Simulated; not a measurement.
# TiCd: unfolded bands

How much of the parent's band structure survives the superstructure in TiCd? Spin–orbit coupling is left out of the bands unless a step names it.

Method: DFT, r2SCAN, plane-wave PAW, default files, scalar-relativistic.

### 1. The structure

The structure is tetragonal, space group P4/nmm (No. 129). Conventional cell: a = 2.904 Å, b = 2.904 Å, c = 8.954 Å, α = 90.00°, β = 90.00°, γ = 90.00°. Cd has 8 Cd at 2.90 to 3.10 Å and 4 Ti at 3.12 Å nearest. Nearest to Ti lie 8 Ti at 2.82 to 2.90 Å and 4 Cd at 3.12 Å. Farther neighbours are not listed.

### 2. Unfolding onto the small cell

The supercell folds the bands of 4 small cells together. Projecting each state on the small cell's wave vectors undoes that and gives the initial-state part of what angle-resolved photoemission maps, without matrix elements.

File input.yaml:

```yaml
crystal:
  lattice:
    - [2.904, 0.0, 0.0]
    - [0.0, 2.904, 0.0]
    - [0.0, 0.0, 8.954]
  atoms:
    - { symbol: Cd, position: [0.5, 0.0, 0.87] }
    - { symbol: Cd, position: [0.0, 0.5, 0.13] }
    - { symbol: Ti, position: [0.5, 0.0, 0.392] }
    - { symbol: Ti, position: [0.0, 0.5, 0.608] }
kpoints:
  mp_grid: { grid: [12, 12, 4] }
  band_path:
    path:
      - [[0.0, 0.0, 0.0], [0.0, 0.5, 0.0], [0.5, 0.5, 0.0], [0.0, 0.0, 0.0], [0.0, 0.0, 0.5], [0.0, 0.5, 0.5], [0.5, 0.5, 0.5], [0.0, 0.0, 0.5]]
      - [[0.0, 0.5, 0.0], [0.0, 0.5, 0.5]]
      - [[0.5, 0.5, 0.0], [0.5, 0.5, 0.5]]
    npoints: 5
scf:
  occupations: { method: fermi_dirac, width: 0.05 }
  n_extra_bands: 10
hamiltonian:
  xc: r2scan
  pseudopotentials: { kind: paw }
output:
  forces: true
  stress: true
  dos:
    projected: true
    de: 0.05
    e_range: [-30, 12]
    nscf_kmesh: { grid: [16, 16, 6] }
  fatbands: true
  eigenstates:
    kpoints:
      - [0.0, 0.0, 0.0]
      - [-0.0404515, 0.0404515, 0.0]
      - [-0.080903, 0.080903, 0.0]
      - [-0.1213545, 0.1213545, 0.0]
      - [-0.161806, 0.161806, 0.0]
      - [-0.2022575, 0.2022575, 0.0]
      # [... 46 more points ...]
      - [-0.404515, -0.433679, 0.0]
      - [-0.4449665, -0.4741305, 0.0]
    e_range: [-9.0, 4.0]
    unfold: { supercell_matrix: [[0, 0, 1], [1, -1, 0], [2, 2, -2]] }
```

On the command line:

```
$ dft run input.yaml --threads 4 --pin off --max-ram 8192MiB --backend cpu --events-out ev --progress --plain --runs-dir out
```

Numbers of over 12 decimals in the logs are rounded to 6 here.

The log of the run:

```text
scf.n_extra_bands = 10 over 32 filled bands (N_el = 64.0): the run solves 42 bands
Engine: dft, x86_64-unknown-linux-gnu
Pseudopotentials: kind: paw
Pseudopotential: Cd, paw, valence charge 20, recommended cutoff 500 eV (meta_gga), Cd.paw
Pseudopotential: Ti, paw, valence charge 12, recommended cutoff 500 eV (meta_gga), Ti.paw
Functional definition: r2SCAN
  parameter k0 = 0.174
  parameter k1 = 0.065
  parameter a1 = 4.9479
  exchange = r2scan_x(k0 = k0, k1 = k1, a1 = a1)
  correlation = r2scan_c
Crystal: 4 atoms, lattice volume = 75.511 Å³
Basis set: ecut = 500 eV, 1929 PW (Γ), exchange–correlation on 96×96×288 points (64 copies of the dense FFT grid, shifted against one another)
Bands: 42, of which v1, the nominal top of the filled ones, is band 32 counted from 1 (31 counted from 0)
Symmetry: 16 space group operations
Space group: P4/nmm (ITA 129), of the structure as read, at distance tolerance 4.2e-5 Å
k-points: 84 of 576
Non-local potential: Cd, projectors of the file, l = 0: 3, l = 1: 2, l = 2: 2, l = 3: 1
Non-local potential: Ti, projectors of the file, l = 0: 3, l = 1: 2, l = 2: 3, l = 3: 1
PAW form: soft (Blöchl's): semilocal exchange-correlation on the pseudo side does not see the compensation charge
PAW frozen core: Cd, regenerated for the run's functional (the file was generated under x = pbe(κ = 0.804, μ = 0.219515), c = pbe(β = 0.066725))
PAW frozen core: Ti, regenerated for the run's functional (the file was generated under x = pbe(κ = 0.804, μ = 0.219515), c = pbe(β = 0.066725))
PAW one-centre angular grid: Cd, 590 points (default); XC on 160 Gauss nodes
PAW one-centre angular grid: Ti, 590 points (default); XC on 160 Gauss nodes
Initial density: superposition of atomic densities (neutral atoms: chi_scale 0, normalization atom), corrected by the library's trained network
Initial wavefunctions: pseudopotential atomic-orbital guess
Functional: x = r2scan, c = r2scan; τ floored in thin density (d = 2e-4 eV/Å³)
SCF iter   1: F=—  HF=-21545.381702 eV  |F-HF|=—  |Δ(HF+E_count)|=         —  Δρ=1.25e-2  dr2=1.87e-1  dr2_τ=2.91e-2  ethr=1.77e-3  ⟨swp⟩=5.1  Hψ=11423  notcnv=0  defer=39
preconditioner: auto → Kerker (q_TF=auto, 2.654 Å⁻¹)  [metal: Δε(μ)=0.043 eV  Ē_g=9.610 eV  σ=0.050 eV  W_gap=0.21  n_scr=26 (ndim 8)  ℏωp=24.2 eV  f_vac=0.000  D(μ)=1.71/eV (n_scr^D=4)]
SCF iter   2: F=—  HF=-21545.423048 eV  |F-HF|=—  |Δ(HF+E_count)|=   4.13e-2  Δρ=4.29e-3  dr2=1.31e-2  dr2_τ=1.52e-3  ethr=2.92e-4  ⟨swp⟩=2.1  Hψ=5701  notcnv=0  defer=150
SCF iter   3: F=—  HF=-21545.425955 eV  |F-HF|=—  |Δ(HF+E_count)|=   2.91e-3  Δρ=2.21e-3  dr2=2.69e-3  dr2_τ=2.23e-4  ethr=2.05e-5  ⟨swp⟩=2.0  Hψ=4015  notcnv=0  defer=150
SCF iter   4: F=—  HF=-21545.427614 eV  |F-HF|=—  |Δ(HF+E_count)|=   1.66e-3  Δρ=4.05e-4  dr2=1.51e-4  dr2_τ=3.59e-6  ethr=4.21e-6  ⟨swp⟩=2.3  Hψ=5654  notcnv=0  defer=150
SCF iter   5: F=—  HF=-21545.427680 eV  |F-HF|=—  |Δ(HF+E_count)|=   6.62e-5  Δρ=1.27e-4  dr2=1.52e-5  dr2_τ=4.91e-7  ethr=2.36e-7  ⟨swp⟩=2.0  Hψ=3926  notcnv=0  defer=150
SCF iter   6: F=—  HF=-21545.427696 eV  |F-HF|=—  |Δ(HF+E_count)|=   1.59e-5  Δρ=4.45e-5  dr2=1.60e-6  dr2_τ=8.34e-8  ethr=2.37e-8  ⟨swp⟩=2.0  Hψ=4651  notcnv=0  defer=150
SCF iter   7: F=—  HF=-21545.427697 eV  |F-HF|=—  |Δ(HF+E_count)|=   1.16e-6  Δρ=1.95e-5  dr2=5.01e-7  dr2_τ=6.67e-9  ethr=2.50e-9  ⟨swp⟩=2.0  Hψ=4721  notcnv=0  defer=150
SCF iter   8: F=-21545.427697 eV  HF=-21545.427697 eV  |F-HF|=1.74e-8  |Δ(HF+E_count)|=   2.89e-7  Δρ=7.12e-6  dr2=4.73e-8  dr2_τ=8.21e-10  ethr=1.56e-10  ⟨swp⟩=7.2  Hψ=13160  notcnv=0
SCF 1 converged in 8 iterations: F = -21545.427697 eV  dr2 = 4.73e-8
  greatest PAW one-centre occupation: 1.001 electrons in one spin orbital (limit 2), on the Cd atom at site 1 (counted from 0), in its partial waves of l = 0
NSCF: frozen V_eff on 48 k-points
NSCF: frozen V_eff on 180 k-points
[...]
SCF converged after 8 iterations
Free energy (F): -21545.427697 eV
Harris-Foulkes:  -21545.427697 eV  (|F-HF|=1.74e-8)
Internal energy: -21545.412198 eV  (E = F + TS)
E sigma→0 (E₀):  -21545.419948 eV
Entropy (-TS):   -0.015500 eV (-3.875 meV/atom)
Fermi energy:    14.615361 eV
--- Per-component energies (eV) ---
  E_band       = -1151.531302
  E_kinetic    = 1554.779665
  E_local      = -8011.038531  (includes V_loc(G=0)·N_el)
  E_nonlocal   = 79.482695
  E_hartree    = 3703.270902
  E_xc         = -524.453473
  E_vxc        = -761.259185  (∫ρ·V_xc dr)
  E_paw        = -10320.239073  (= ΣΔE_a)
  E_vpaw       = -1473.757431  (= ΣTr[D̂ρ^β])
  E_aug_tail   = 0.000190  (compensation charges beyond the density's cutoff)
  E_vtau       = 53.734261  (kinetic-family band-sum trace: ∫τ·v_τ [+ j·A + Jᵃ·Aᵃ] dr)
  E_ewald      = -8025.578118
  E_core_change = -1.636456  (= ΣΔE_core)
  E_smearing   = -0.015500  (= −TS)
  E_closure    = 0.000000  (closes the sum)
  Σ components = -21545.427697   (vs F -21545.427697, Δ=0.00e0)
--- Forces (eV/Å), atoms counted from 1 ---
  atom   1  Cd     0.00000000     0.00000000    -0.20470611
  atom   2  Cd    -0.00000000     0.00000000     0.20470611
  atom   3  Ti    -0.00000000     0.00000000    -0.16987425
  atom   4  Ti     0.00000000     0.00000000     0.16987425
  max |Σ_I F_I| component: 0.00e0 eV/Å
--- Stress (GPa, compression-positive) ---
       -1.075716      -0.000000      -0.000000
       -0.000000      -1.075716      -0.000000
       -0.000000      -0.000000       0.183357
  P = ⅓ Tr σ = -0.6560 GPa (-6.560 kbar)
--- Band table (eV; the first three rows and the last of 84) ---
  k-point 0: bands = [... 28 lower, 9.3462, 12.5583, 13.0149, 14.1234, 14.6736, 15.8543, 15.8543, 16.7929, ... 6 higher]
  k-point 1: bands = [... 28 lower, 10.1030, 12.2803, 13.0153, 13.8531, 14.6731, 15.8592, 15.8592, 16.7490, ... 6 higher]
  k-point 2: bands = [... 28 lower, 11.0440, 11.5862, 13.0158, 13.6548, 14.6725, 15.8642, 15.8642, 16.7220, ... 6 higher]
  k-point 83: bands = [... 28 lower, 13.3151, 13.3151, 14.3343, 14.3343, 16.7839, 16.7839, 17.2974, 17.2974, ... 6 higher]
```

Elapsed: 6.8 s, on 4 threads of AMD EPYC 9R45, shared host; peak memory 0.79 GiB.

Reading the cycles: dr2 is the Hartree energy of the density residual (eV), the measure of convergence; HF is the Harris–Foulkes estimate of the energy, which meets the free energy F at convergence.

This step gave:

- free energy: -21545.4277 eV
- energy at zero smearing: -21545.4199 eV
- smearing term TS: 0.01550 eV
- Fermi energy: 14.62 eV
- symmetry operations: 16
- pressure: -0.6560 GPa
- zero of energy: Fermi level
- share of occupied states in no projected shell: 0.046 of the occupied states in the window
- DOS at the Fermi level: 2.105 states/eV/cell

A(k,E), total over k along the path and E. Zero: Fermi level.

Values in eV⁻¹, 12 rows by 16 columns, each cell a mean:
```
0.51 0.30 0.57 0.26 0.52 0.63 0.41 0.31 0.47 0.53 0.49 0.51 0.50 0.60 0.61 0.35
0.60 0.74 0.53 0.41 0.78 0.53 0.50 0.71 0.64 0.64 0.61 0.54 0.52 0.46 0.51 0.41
0.56 0.74 0.28 0.63 0.29 0.46 0.67 0.75 0.60 0.54 0.60 0.60 0.59 0.65 0.74 1.03
0.42 0.22 0.26 0.40 0.39 0.38 0.24 0.17 0.38 0.40 0.27 0.32 0.39 0.54 0.33 0.17
0.08 0.17 0.47 0.40 0.56 0.85 0.17 0.18 0.08 0.09 0.17 0.58 0.77 0.67 0.54 0.32
0.07 0.04 0.27 0.48 0.35 0.29 0.27 0.04 0.07 0.07 0.15 0.34 0.48 0.20 0.18 0.47
0.01 0.11 0.24 0.08 0.05 0.08 0.32 0.11 0.01 0.03 0.07 0.28 0.17 0.05 0.06 0.05
0.05 0.12 0.21 0.02 0.02 0.04 0.23 0.13 0.06 0.07 0.10 0.18 0.06 0.04 0.03 0.02
0.16 0.05 0.21 0.01 0.01 0.02 0.21 0.06 0.15 0.08 0.23 0.07 0.02 0.02 0.02 0.01
0.03 0.21 0.04 0.01 0.01 0.02 0.11 0.19 0.03 0.12 0.19 0.05 0.01 0.02 0.01 0.01
0.04 0.31 0.02 0.04 0.03 0.02 0.03 0.34 0.04 0.05 0.20 0.03 0.02 0.01 0.01 0.03
0.51 0.23 0.21 0.50 0.42 0.24 0.25 0.30 0.58 0.55 0.27 0.21 0.22 0.09 0.12 0.48
```
Columns: k along the path (Å⁻¹) from 0 to 6.67 (not evenly spaced); rows upwards: E (eV) from -8.68 to 3.27.

The electronic bands at the labelled points (eV, zero at the Fermi level; # counts the bands kept):

```tsv
point	#13	#14	#15	#16	#17	#18	#19	#20
Γ	-5.25	-2.03	-1.58	-0.47	0.08	1.26	1.26	2.20
0.60 of the way	-3.34	-1.24	-0.84	-0.84	0.50	0.86	1.26	1.51
X	-2.46	-2.46	-1.21	-1.21	0.30	0.30	1.11	1.11
0.40 of the way	-1.79	-1.79	-1.18	-1.18	0.31	0.31	0.94	0.94
M	-1.46	-1.46	0.80	0.80	0.81	0.81	2.23	2.23
0.60 of the way	-3.50	-1.07	-0.96	-0.37	0.61	0.64	1.23	1.68
Γ	-5.25	-2.03	-1.58	-0.47	0.08	1.26	1.26	2.20
0.60 of the way	-4.27	-2.44	-1.58	-0.81	0.08	1.27	1.27	2.15
Z	-3.55	-3.01	-1.58	-0.94	0.08	1.27	1.27	2.13
0.40 of the way	-2.75	-2.60	-1.26	-0.53	0.36	1.31	1.35	1.42
R	-2.15	-2.15	-1.66	-1.66	0.34	0.34	1.11	1.11
0.40 of the way	-1.94	-1.94	-1.23	-1.23	0.40	0.40	1.23	1.23
A	-1.28	-1.28	-0.26	-0.26	2.19	2.19	2.71	2.71
0.60 of the way	-2.17	-2.01	-0.96	-0.17	0.58	0.69	1.07	1.62
Z	-3.55	-3.01	-1.58	-0.94	0.08	1.27	1.27	2.13
jump to X	-2.46	-2.46	-1.21	-1.21	0.30	0.30	1.11	1.11
0.60 of the way	-2.29	-2.29	-1.48	-1.48	0.33	0.33	1.11	1.11
R	-2.15	-2.15	-1.66	-1.66	0.34	0.34	1.11	1.11
jump to M	-1.46	-1.46	0.80	0.80	0.81	0.81	2.23	2.23
0.40 of the way	-1.41	-1.41	0.20	0.20	1.56	1.56	2.21	2.21
A	-1.28	-1.28	-0.26	-0.26	2.19	2.19	2.71	2.71
```

Of the projections kept (Cd s, Cd d, Ti s, Ti d, not projected), the largest for each band there; the rest of the weight can lie on other orbitals:

```tsv
point	#13	#14	#15	#16	#17	#18	#19	#20
Γ	Ti s 0.80	Ti d 0.85	Ti d 1.00	not projected 0.80	Ti d 1.00	Ti d 0.99	Ti d 0.99	Ti d 0.77
X	Ti d 0.66	Ti d 0.66	not projected 0.74	not projected 0.74	Ti d 0.90	Ti d 0.90	Ti d 1.00	Ti d 1.00
M	Ti d 0.91	Ti d 0.91	not projected 0.95	not projected 0.95	Ti d 0.79	Ti d 0.79	Ti d 0.91	Ti d 0.91
Γ	Ti s 0.80	Ti d 0.85	Ti d 1.00	not projected 0.80	Ti d 1.00	Ti d 0.99	Ti d 0.99	Ti d 0.77
Z	Ti s 0.60	Cd s 0.50	Ti d 1.00	Ti d 0.67	Ti d 1.00	Ti d 1.00	Ti d 1.00	Ti d 0.87
R	Ti s 0.31	Ti s 0.31	Ti d 0.68	Ti d 0.68	Ti d 0.92	Ti d 0.92	Ti d 1.00	Ti d 1.00
```

Peaks of A(k,E) at the labelled points: for each region the eleven nearest the zero at most, each over 6 % of that point's highest, and the highest may be left out; weight and spread sum the levels within three half widths or 0.3 eV, so near peaks share levels. Peaks of the spectral function, the first 40 of 49 rows:

```tsv
point	weight on	E (eV)	A (1/eV)	weight near the peak	rms spread of levels (eV)
Γ	total	-5.24	0.447	0.207	0
Γ	total	-2.04	0.164	0.067	0
Γ	total	-1.58	0.104	0.033	0
Γ	total	-0.46	0.269	0.082	0
Γ	total	0.08	1.085	0.489	0
Γ	total	1.26	1.617	0.738	0
Γ	total	2.2	0.862	0.771	0.206
Γ	total	2.62	1.149	0.977	0.263
X	total	-8.28	1.123	0.5	0
X	total	-2.28	1.075	0.489	0.002
X	total	-1.46	0.956	0.427	0.005
X	total	0.74	2.666	1.285	0.027
X	total	2.22	1.069	0.481	0
U	total	-2.92	0.166	0.057	0
U	total	-2.46	0.233	0.076	0
U	total	-1.72	0.987	0.75	0.169
U	total	-1.4	0.993	0.925	0.248
U	total	-1.1	0.583	0.54	0.153
U	total	0.26	0.924	0.405	0
U	total	0.8	0.501	0.175	0
U	total	1.6	1.15	0.579	0.07
U	total	2.18	1.176	0.528	0.031
U	total	3.06	0.482	0.484	0.195
K	total	-3.62	0.108	0.043	0
K	total	-1.28	1.199	0.911	0.171
K	total	-0.94	1.516	1.41	0.229
K	total	-0.78	1.503	0.96	0.106
K	total	0.7	0.625	0.346	0.093
K	total	1.28	0.633	0.708	0.33
K	total	1.66	0.771	0.55	0.194
K	total	2.78	0.945	0.671	0.208
L	total	-3.7	0.252	0.097	0
L	total	-3.1	0.365	0.124	0
L	total	-2.52	0.947	0.593	0.098
L	total	-2.42	0.937	0.593	0.098
L	total	-1.22	1.795	0.85	0.024
L	total	0.3	0.99	0.511	0.064
L	total	1.1	1.116	0.48	0.004
L	total	1.84	1.227	0.557	0.025
L	total	2.94	1.106	0.519	0.024
```

The DOS has structure finer than the step of the table below, so its rows give means over 1 eV, whole bins alone (the curve runs from -11.9 to 3.27 eV). Peaks (eV: height): total -9.9: 16.5, -9.4: 14.3, -9.2: 19.1, -8.9: 18.1; Cd 4d -9.9: 16.1, -9.4: 14.1, -9.2: 18.9, -8.9: 17.8; Ti 3d -1.3: 4.20, -1.0: 4.76, 1.2: 7.04, 2.9: 5.44; Cd 5s -10.0: 0.325, -8.9: 0.218, -2.3: 0.609, 2.2: 0.345; Ti 4s -3.1: 0.497, -2.3: 0.570, -0.5: 0.152, 2.0: 0.185.

* holds the states left over by the projection beside any projected weight of its own, shared among the starred shells. DOS against E, zero at the Fermi level; means over each step; values in states/eV/cell:

```tsv
E (eV)	total	Cd 4d	Ti 3d	Cd 5s	Ti 4s	Ti 4p*	Cd 5p*
-11	0.00797	0.00795	0	6.9e-6	0	2.9e-6	3.1e-6
-10	7.83	7.66	0.0184	0.121	0.0141	0.00763	0.00773
-9	12.0	11.8	0.0375	0.148	0.0344	0.00871	0.00817
-8	0.543	0.277	0.00297	0.221	0.0382	0.00176	0.00141
-7	0.335	0.0217	0.00661	0.239	0.0616	0.00314	0.00318
-6	0.574	0.0292	0.0165	0.332	0.179	0.00914	0.00784
-5	0.681	0.0299	0.0410	0.351	0.224	0.0185	0.0159
-4	0.913	0.0315	0.109	0.363	0.338	0.0383	0.0334
-3	1.35	0.0344	0.360	0.387	0.436	0.0721	0.0639
-2	2.74	0.0354	1.71	0.343	0.411	0.128	0.114
-1	3.93	0.0201	2.92	0.124	0.132	0.370	0.357
0	2.57	0.0138	1.90	0.104	0.0875	0.232	0.229
1	5.05	0.0198	4.41	0.124	0.104	0.201	0.196
2	3.78	0.0211	2.96	0.208	0.140	0.224	0.221
```

Sums over each group's atoms; a table of it gives point samples, which can step over narrow peaks. Table of DOS of the group by E, zero at the Fermi level; values in states/eV:

```tsv
E (eV)	Cd1: Cd 4d	Ti3: Ti 3d	Cd1: Cd 5s	Ti3: Ti 4s
-11.88	0	0	0	0
-11.28	0	0	0	0
-10.68	0	0	0	0
-10.07	9.66	0.0271	0.219	0.0144
-9.47	9.51	0.0273	0.116	0.0184
-8.88	17.1	0.0578	0.198	0.0408
-8.28	0.478	0.00186	0.212	0.0391
-7.67	0.0273	0.00399	0.227	0.0366
-7.08	0.0199	0.00607	0.221	0.0335
-6.47	0.0249	0.00950	0.283	0.138
-5.88	0.0306	0.0184	0.346	0.188
-5.28	0.0293	0.0308	0.345	0.187
-4.67	0.0307	0.0533	0.360	0.264
-4.08	0.0313	0.0944	0.363	0.326
-3.48	0.0325	0.187	0.364	0.403
-2.88	0.0322	0.360	0.369	0.417
-2.27	0.0628	2.25	0.604	0.556
-1.68	0.0259	2.19	0.242	0.336
-1.07	0.0248	4.21	0.141	0.110
-0.47	0.0163	1.92	0.0932	0.140
-0.07	0.0112	1.26	0.0705	0.0816
0.12	0.0114	2.04	0.0961	0.0671
0.72	0.0186	3.16	0.129	0.0931
1.32	0.0149	4.98	0.0805	0.0968
1.93	0.0274	3.54	0.237	0.163
2.52	0.0117	1.25	0.240	0.110
3.12	0.00712	4.34	0.172	0.149
```

This run's widths, added to any smearing of the DOS itself: Gaussian 0.2 eV, Lorentzian 0.1 eV. Table of intensity by binding energy, zero at the Fermi level; values in % of the maximum within 13 eV:

```tsv
binding energy (eV)	21.2 eV	100 eV	900 eV	1486.7 eV	5414.7 eV
-1.0	0.561	0.574	0.0357	0.0335	0.0548
-0.5	1.21	1.24	0.0541	0.0487	0.0862
0.0	15.9	16.2	0.414	0.331	0.683
0.5	39.8	40.2	1.04	0.840	1.80
1.0	82.5	84.5	1.81	1.30	2.26
1.5	66.7	68.8	1.64	1.28	2.82
2.0	33.6	34.9	1.29	1.25	3.85
2.5	22.4	23.5	1.29	1.40	4.95
3.0	10.0	10.6	1.04	1.23	4.56
3.5	6.10	6.60	0.942	1.14	4.33
4.0	3.84	4.31	0.856	1.06	4.05
4.5	2.67	3.13	0.813	1.01	3.85
5.0	1.94	2.40	0.772	0.955	3.61
5.5	1.53	1.98	0.775	0.951	3.49
6.0	1.31	1.76	0.815	0.990	3.49
6.5	1.07	1.45	0.781	0.924	2.96
7.0	0.932	1.25	0.806	0.911	2.44
7.5	1.20	1.52	1.15	1.25	2.74
8.0	2.33	2.64	2.33	2.43	3.87
8.5	17.5	17.7	17.6	17.7	18.7
9.0	98.2	98.2	98.2	98.2	98.2
9.5	63.1	63.1	63.3	63.3	63.3
10.0	77.5	77.6	77.8	77.8	78.2
10.5	5.82	5.82	5.82	5.82	5.83
11.0	1.16	1.16	1.14	1.14	1.15
11.5	-	0.596	0.573	0.574	0.582
```

Maxima picked by a test of local sharpness, so broad peaks and shoulders can be missing; peaks within 0.45 eV of a curve's cut are left out. Valence peaks, by row:

```tsv
photon energy (eV)	binding energy (eV)	height (% of the maximum within 13 eV)	main shell	its share (%)
21.2	9.9	89.84	Cd 4d	98.97
21.2	8.95	100	Cd 4d	98.69
21.2	2.25	43.01	Ti 3d	95.83
21.2	1.05	86.63	Ti 3d	97.39
21.2	0.5	40.47	Ti 3d	95.26
100	9.9	89.88	Cd 4d	98.65
100	8.95	100	Cd 4d	98.42
100	2.25	44.97	Ti 3d	95.42
100	1.05	88.72	Ti 3d	98.99
100	0.5	40.87	Ti 3d	98.21
900	9.9	90.12	Cd 4d	99.76
900	8.95	100	Cd 4d	99.8
1487	9.9	90.14	Cd 4d	99.66
1487	8.95	100	Cd 4d	99.72
5415	9.9	90.42	Cd 4d	98.13
5415	8.95	100	Cd 4d	98.5
5415	2.3	5.822	Cd 5s	63.76
```

Shapes are the site's partial DOS without matrix elements, which overweights lines from ligand s bands. Intensity, Ti L-alpha against emission energy less the core level's binding energy, zero at the Fermi level; read off at these points:

```tsv
emission energy less the core level's binding energy (eV)	intensity, Ti L-alpha (% of the unpolarised maximum)
-11.50	0.0979
-11.00	0.140
-10.50	0.349
-10.00	0.822
-9.50	1.21
-9.00	1.32
-8.50	0.748
-8.00	0.404
-7.50	0.424
-7.00	0.534
-6.50	0.720
-6.00	1.03
-5.50	1.49
-5.00	2.19
-4.50	3.33
-4.00	5.36
-3.50	9.26
-3.00	17.5
-2.50	36.7
-2.00	61.2
-1.50	91.3
-1.23	99.9
-1.00	94.3
-0.50	59.5
0.00	27.1
0.50	7.39
1.00	2.20
```

Sums over each group's atoms; left-over states aren't shared out by site. Site centres, by row:

```tsv
group	element	shell	occupied states	centre of occupied part (eV)	centre up to the window's top (eV)
Cd1	Cd	5s	2.667	-4.942	-3.73
Cd1	Cd	4d	19.92	-9.317	-9.286
Ti3	Ti	4s	1.917	-3.658	-2.692
Ti3	Ti	3d	5.922	-1.53	0.6088
```

(Part 1 of 2 ends here.)

[Logs are printed without paths, hosts, clocks, repeated set-up lines and the standing remarks that a program may print on its own settings, such as how far it seeks lower states.]

[Hosts, paths, dates, database ids (printed as entryN), source tags and the programs' standing remarks are cut or masked in the printed files.]

[Maps of the electrostatic potential energy from the program leave out the sawtooth potential of an applied field or a dipole correction, so their vacuum need not be flat; work functions include it.]
